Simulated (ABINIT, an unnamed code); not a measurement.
# AlAs (F-43m): Raman and infrared activity, part 3 of 3

Which lines does AlAs (F-43m) show in Raman and infrared spectra?

ABINIT 10.8.3; DFT LDA, scalar-relativistic, plane waves, HGH norm-conserving pseudopotentials.

So far, mean static dielectric tensor (ions relaxed, fixed cell): step 6 (modes with the sum rule) 11.4.

### Step 7. A second program

The same cell goes through another code, with its own cutoff. The potentials differ. Its k mesh is centred on Γ.

This step: DFT LDA, scalar-relativistic, plane waves, PseudoDojo norm-conserving pseudopotentials (unnamed code).

input.yaml reads:

```yaml
crystal:
  lattice:
    - [0.0, 2.8062955367, 2.8062955367]
    - [2.8062955367, 0.0, 2.8062955367]
    - [2.8062955367, 2.8062955367, 0.0]
  atoms:
    - { symbol: Al, position: [0.0, 0.0, 0.0] }
    - { symbol: As, position: [0.25, 0.25, 0.25] }
kpoints:
  mp_grid: { grid: [8, 8, 8] }
hamiltonian:
  xc: lda
  pseudopotentials: { kind: nc, accuracy: standard }
scf:
  occupations: { method: fixed }
output:
  eigenvalues: true
phonons:
  method: dfpt
  dielectric: true
  rigid_motions: translations
  raman: true
```

Run with:

```sh
$ dft run input.yaml --threads 2 --pin off --max-ram 4096MiB --backend cpu --events-out ev --progress --plain --runs-dir out
```

Output:

```text
Engine: dft, aarch64-unknown-linux-gnu
Pseudopotentials: kind: nc
Pseudopotential: Al, nc, valence charge 3, recommended cutoff 598.650497 eV (normal), Al.nc.paw (PseudoDojo's, or run here from an input of PseudoDojo's; its table is named by hamiltonian.pseudopotentials.accuracy)
Pseudopotential: As, nc, valence charge 15, recommended cutoff 1088.45545 eV (normal), As.nc.paw (PseudoDojo's, or run here from an input of PseudoDojo's; its table is named by hamiltonian.pseudopotentials.accuracy)
Functional definition: SPW92
  exchange = slater_x
  correlation = pw_c
Crystal: 2 atoms, lattice volume = 44.201 Å³
Basis set: ecut = 1088.45545 eV, 3647 PW (Γ), exchange–correlation on 90×90×90 points (8 copies of the dense FFT grid, shifted against one another)
Bands: 13, of which v1, the nominal top of the filled ones, is band 9 counted from 1 (8 counted from 0)
Symmetry: 24 space group operations
k-points: 95 of 512 (irreducible under 4 space group operations, time reversal used)
Non-local potential: Al, projectors of the file, l = 0: 2, l = 1: 2, l = 2: 2
Non-local potential: As, projectors of the file, l = 0: 2, l = 1: 2, l = 2: 2
Initial density: superposition of atomic densities (chi_scale 0.1, normalization cell, long waves kept (reshape's long-wave potential 0.00 eV rms))
Initial wavefunctions: pseudopotential atomic-orbital guess
Functional: x = slater, c = lda
SCF iter   1: F=—  HF=-2949.164311 eV  |F-HF|=—  |Δ(HF+E_count)|=         —  Δρ=3.86e-2  dr2=6.88e-1  ethr=3.10e-3  ⟨swp⟩=5.2  Hψ=6522  notcnv=0  defer=176
preconditioner: auto → none  [insulator: Δε(μ)=1.809 eV  Ē_g=10.236 eV  n_scr=14 (ndim 8)  ℏωp=15.8 eV  f_vac=0.000  ε∞_Penn≈3.4]
SCF iter   2: F=—  HF=-2948.978425 eV  |F-HF|=—  |Δ(HF+E_count)|=   1.86e-1  Δρ=1.65e-2  dr2=8.92e-2  ethr=3.10e-3  ⟨swp⟩=2.0  Hψ=2200  notcnv=0  defer=176
SCF iter   3: F=—  HF=-2948.958066 eV  |F-HF|=—  |Δ(HF+E_count)|=   2.04e-2  Δρ=3.96e-3  dr2=5.95e-3  ethr=4.96e-4  ⟨swp⟩=3.0  Hψ=2287  notcnv=0  defer=180
SCF iter   4: F=—  HF=-2948.956502 eV  |F-HF|=—  |Δ(HF+E_count)|=   1.56e-3  Δρ=8.92e-4  dr2=1.12e-4  ethr=3.31e-5  ⟨swp⟩=2.2  Hψ=1755  notcnv=0  defer=182
SCF iter   5: F=—  HF=-2948.956479 eV  |F-HF|=—  |Δ(HF+E_count)|=   2.29e-5  Δρ=4.09e-5  dr2=3.63e-7  ethr=6.24e-7  ⟨swp⟩=2.8  Hψ=2135  notcnv=0  defer=180
SCF iter   6: F=—  HF=-2948.956539 eV  |F-HF|=—  |Δ(HF+E_count)|=   6.00e-5  Δρ=9.69e-6  dr2=1.19e-8  ethr=2.02e-9  ⟨swp⟩=2.0  Hψ=1566  notcnv=0  defer=180
SCF iter   7: F=-2948.956539 eV  HF=-2948.956539 eV  |F-HF|=7.73e-12  |Δ(HF+E_count)|=   1.87e-9  Δρ=7.51e-7  dr2=9.54e-11  ethr=1.00e-12  ⟨swp⟩=9.9  Hψ=10289  notcnv=0
SCF 1 converged in 7 iterations: F = -2948.956539 eV  dr2 = 9.54e-11
DFPT response loops at Γ: preconditioner auto → none (the input reference at scf.mixing.eps_inf says where Resta's filter doesn't serve); β = 0.50; Broyden in place of MSR1
── the response to a field inside a basis, on 8×8×8 k-points: an SCF that follows is theirs, and a resumed run solves both again ──
Bands: 10, of which v1, the nominal top of the filled ones, is band 9 counted from 1 (8 counted from 0)
k-points: 60
Initial density: handed on by an earlier stage of this run
Initial wavefunctions: pseudopotential atomic-orbital guess (no wavefunctions were taken with the density)
Eigensolver: Dense (60 Hₖ)
SCF iter   1: F=—  HF=-2948.955218 eV  |F-HF|=—  |Δ(HF+E_count)|=         —  Δρ=1.38e-4  dr2=3.87e-6  ethr=1.00e-1
preconditioner: auto → none  [insulator: Δε(μ)=1.545 eV  Ē_g=7.754 eV  n_scr=14 (ndim 8)  ℏωp=15.8 eV  f_vac=0.001  ε∞_Penn≈5.2]
SCF iter   2: F=—  HF=-2948.955217 eV  |F-HF|=—  |Δ(HF+E_count)|=   9.31e-7  Δρ=6.00e-5  dr2=3.34e-7  ethr=2.15e-8
SCF iter   3: F=—  HF=-2948.955217 eV  |F-HF|=—  |Δ(HF+E_count)|=   1.03e-8  Δρ=2.02e-5  dr2=3.08e-8  ethr=1.86e-9
SCF iter   4: F=—  HF=-2948.955217 eV  |F-HF|=—  |Δ(HF+E_count)|=   8.51e-9  Δρ=3.79e-6  dr2=8.34e-10  ethr=1.71e-10
SCF iter   5: F=-2948.955217 eV  HF=-2948.955217 eV  |F-HF|=9.09e-13  |Δ(HF+E_count)|=  3.25e-10  Δρ=1.05e-7  dr2=1.50e-12  ethr=4.63e-12
SCF 1 converged in 5 iterations: F = -2948.955217 eV  dr2 = 1.50e-12
DFPT response loops at Γ: mixed as the last ones told, above
DFPT response loops at Γ: mixed as the last ones told, above
WARN: field response: ε∞ stands inside a basis, on 8×8×8 points; the force constants stand on the 8×8×8 k-mesh, whose period is 11.32 times the interband length at k = (0.0000, 0.0000, 0.0000), direct gap 2.040 eV, under 14: take them and everything formed from them as unconverged, and compare with a denser kpoints.mp_grid
SCF converged after 7 iterations
Free energy (F): -2948.956539 eV
Harris-Foulkes:  -2948.956539 eV  (|F-HF|=7.73e-12)
Internal energy: -2948.956539 eV  (E = F + TS)
E sigma→0 (E₀):  -2948.956539 eV
Fermi energy:    6.533245 eV
--- Per-component energies (eV) ---
  E_band       = -266.095977
  E_kinetic    = 2091.807288
  E_local      = -2546.990101  (includes V_loc(G=0)·N_el)
  E_nonlocal   = -1370.096925
  E_hartree    = 1012.070751
  E_xc         = -666.902404
  E_vxc        = -464.957515  (∫ρ·V_xc dr)
  E_ewald      = -1468.845147
  E_smearing   = -0.000000  (= −TS)
  E_closure    = -0.000000  (closes the sum)
  Σ components = -2948.956539   (vs F -2948.956539, Δ=0.00e0)
--- Band table (eV; the first three rows and the last of 95) ---
  k-point 0: bands = [... 5 lower, -5.5283, 6.5332, 6.5332, 6.5332, 8.5735, 10.8412, 10.8412, 10.8412]
  k-point 1: bands = [... 5 lower, -5.3715, 5.0704, 6.3684, 6.3684, 9.3293, 11.1287, 11.1287, 11.2445]
  k-point 2: bands = [... 5 lower, -4.9357, 3.0695, 6.0442, 6.0442, 9.1302, 11.4673, 11.4673, 13.0062]
  k-point 94: bands = [... 5 lower, -3.4677, 1.3692, 3.2431, 3.6133, 10.8085, 12.2358, 12.2516, 12.5596]
--- Phonons (Γ-DFPT): 2 representative perturbations + reference, on 95 of 512 k-points (Σ response iterations 6) ---
  k mesh reduced under 4 symmetry operations, with k and −k counted as one. Each operation leaves every solved perturbation unchanged. A smaller set is not considered because the run solves the response to a homogeneous field
  ASR residual: 6.826e-4 → 0.000e0 eV/Å²; symmetrization residual: 2.601e-5 eV/Å²
  ASR residual per site (eV/Å²): 1.78e-4 6.83e-4
  Γ frequencies (cm⁻¹): 0.00 0.00 0.00 361.52 361.52 361.52
  ε∞ (high-frequency dielectric tensor):
        9.360199     0.000000     0.000000
        0.000000     9.360199     0.000000
        0.000000     0.000000     9.360199
  ε⁰ (static dielectric tensor: ions relaxed, cell fixed):
       11.303423     0.000000     0.000000
        0.000000    11.303423     0.000000
        0.000000     0.000000    11.303423
  ε⁰ − ε∞ (ionic part):
        1.943224     0.000000     0.000000
        0.000000     1.943224     0.000000
        0.000000     0.000000     1.943224
  softest optical mode at Γ: 361.52 cm⁻¹; the repairs (sum rule, projections) moved no ω² at Γ by more than (2.01 cm⁻¹)²
  Born effective charges Z* (e; rows j = field, columns β = displacement):
    site 0:
         2.12734    0.00000   -0.00000
         0.00000    2.12734    0.00000
         0.00000   -0.00000    2.12734
    site 1:
        -2.12734   -0.00000    0.00000
        -0.00000   -2.12734   -0.00000
        -0.00000    0.00000   -2.12734
  Z* charge neutrality: 1.087e-3 e pre-enforcement
  solved inside a basis spanned on kpoints, on 8×8×8 k-points transformed towards the longest dipole: ε∞ is read to err by 3.0e-2, Z* by 1.6e-2 e (field_mesh: kpoints solves on kpoints); Z* is corrected for what the basis lacks
  Raman tensors (in the event stream and the table raman_tensors.tsv): an entry may err by 1.6e-2 Å², one of the second-order susceptibility by 1.4e-1 pm/V (basis, points and sum rule); their sum over the sites missed zero by 6.202e-5 Å² ahead of its enforcement
  optical modes at Γ without the LO–TO term, one row a degenerate level:
      ω (cm⁻¹)  modes    IR ((D/Å)²/amu)  static Raman (Å⁴/amu)  depolarisation
        361.52      3            15.7895               200.6145           0.750
  optical modes at Γ + LO–TO along q̂ = [1.0000, 0.0000, 0.0000]:
      ω (cm⁻¹)  modes    IR ((D/Å)²/amu)  static Raman (Å⁴/amu)  depolarisation
        361.52      2            10.5264               133.7430           0.750
        397.27      1             5.2632               165.7129           0.750
  optical modes at Γ + LO–TO along q̂ = [0.0000, 1.0000, 0.0000]:
      ω (cm⁻¹)  modes    IR ((D/Å)²/amu)  static Raman (Å⁴/amu)  depolarisation
        361.52      2            10.5264               133.7430           0.750
        397.27      1             5.2632               165.7129           0.750
  optical modes at Γ + LO–TO along q̂ = [0.0000, 0.0000, 1.0000]:
      ω (cm⁻¹)  modes    IR ((D/Å)²/amu)  static Raman (Å⁴/amu)  depolarisation
        361.52      2            10.5264               133.7430           0.750
        397.27      1             5.2632               165.7129           0.750
```

The job ended after 4 min (2 threads of Arm Neoverse V2, shared host; peak memory 0.95 GiB).

Numbers from this step:

```
gap on the k-mesh                                : 1.311 eV
sum-rule residual before enforcement             : 6.83e-4 eV/Å²
miss of the charge sum rule                      : 0.001087 e
estimated error of the dielectric tensor         : 0.03005
estimated error of the Born charges              : 0.01639 e
highest optical zone-centre mode (no LO-TO term) : 361.5 cm⁻¹
lowest optical zone-centre mode                  : 361.5 cm⁻¹
mean high-frequency dielectric constant          : 9.360
largest Born charge in size (third of the trace) : 2.127 e
mean static dielectric constant                  : 11.30
highest mode moved by the LO-TO term             : 397.3 cm⁻¹
```

Transverse modes. Infrared lines, with heights relative to the strongest:

| position (cm⁻¹) | label | IR intensity ((D/Å)²/amu), degenerate modes summed, relative |
| --- | --- | --- |
| 362 | T2 | 100 |

Activity x (w_L - w)^4 (n + 1)/w, 532 nm, 300 K. Lines of the Raman spectrum (strongest = 100):

| position (cm⁻¹) | label | Stokes intensity, strongest 100 |
| --- | --- | --- |
| 362 | T2 | 100 |

The log warns that the force constants on this k mesh are to be taken as unconverged.

### Step 8. Side by side: ABINIT HGH and the unnamed code, PseudoDojo

Worked out from the results:

```yaml
root_mean_square_difference: 4 cm⁻¹
largest_difference: 4 cm⁻¹
```

Optical modes, paired by symmetry label. Frequencies side by side, by row:

| q (reciprocal lattice) | mode | ABINIT HGH (cm⁻¹) | unnamed code, PseudoDojo (cm⁻¹) |
| --- | --- | --- | --- |
| 0 0 0 | 4 | 357.5 | 361.5 |
| 0 0 0 | 5 | 357.5 | 361.5 |
| 0 0 0 | 6 | 357.5 | 361.5 |

The two runs side by side. Further quantities:

| quantity | ABINIT HGH | unnamed code, PseudoDojo |
| --- | --- | --- |
| mean ε∞ | 9.404 | 9.36 |
| largest Born charge in size (e; the first before, the second after the charge sum rule) | 2.143 | 2.127 |
| summed IR intensity ((D/Å)²/amu) | 15.99 | 15.79 |
| summed Raman activity (Å⁴/amu) | 216.7 | 200.6 |

At the zone centre the largest difference (acoustic modes at Γ apart) is 1 % of the highest mode; the summed Raman activity differs by 8.0 %.

### Step 9. Outcome

```yaml
space_group_after_relaxation: F-43m
volume_per_atom: 22.1 Å³
highest_optical_zone_centre_mode_no_lo_to_term: 357.5 cm⁻¹
highest_mode_moved_by_the_lo_to_term: 393.9 cm⁻¹
mean_high_frequency_dielectric_constant: 9.40
largest_born_charge_in_size_third_of_the_trace: 2.14 e
mean_static_dielectric_constant: 11.4
imaginary_optical_modes_at_the_zone_centre_no_q_mesh_in_this_session: none
largest_difference_from_dft_pseudodojo: 4 cm⁻¹
```

What this shows: The largest Raman activity of AlAs (F-43m) lies at 358 cm⁻¹ and the strongest infrared line at 358 cm⁻¹ (transverse modes). At the LDA level the optical modes of AlAs (F-43m) at the zone centre (no LO-TO term) lie at 358 cm⁻¹. Along the directions run, the highest mode that the macroscopic field moves lies at 394 cm⁻¹. Lattice motion raises the mean dielectric constant from 9.404 to 11.42. The Raman intensities rest on static tensors of the transverse modes; green light lies near or above this gap, where resonance changes them. The Born charge of Al is 2.139 e against a formal charge of +3: moving the atom carries less polarisation than a rigid ion would, as is usual in tetrahedral, largely covalent crystals. The Lyddane-Sachs-Teller relation holds: (ωLO/ωTO)² is 1.21 and ε₀/ε∞ is 1.21. ABINIT HGH and the unnamed code, PseudoDojo differ by 4.0 cm⁻¹ in the root mean square and by 4.0 cm⁻¹ at most, 1.1 % of the highest mode compared (acoustic modes at Γ left out); the two use different potentials, and the cell was not relaxed for the second set. These are harmonic frequencies at zero temperature: anharmonic shifts and linewidths and thermal expansion are left out. The HGH files keep few electrons and have no core correction, which is cheap but rough for As. The unnamed code's log warns that force constants on this k mesh are to be taken as unconverged.

[Host names and launcher messages were left out of these logs when they were recorded.]

[Logs are printed without paths, hosts, clocks, repeated set-up lines and the standing remarks that a program may print on its own settings, such as how far it seeks lower states.]

[Hosts, paths, dates, database ids (printed as entryN), source tags and the programs' standing remarks are cut or masked in the printed files.]
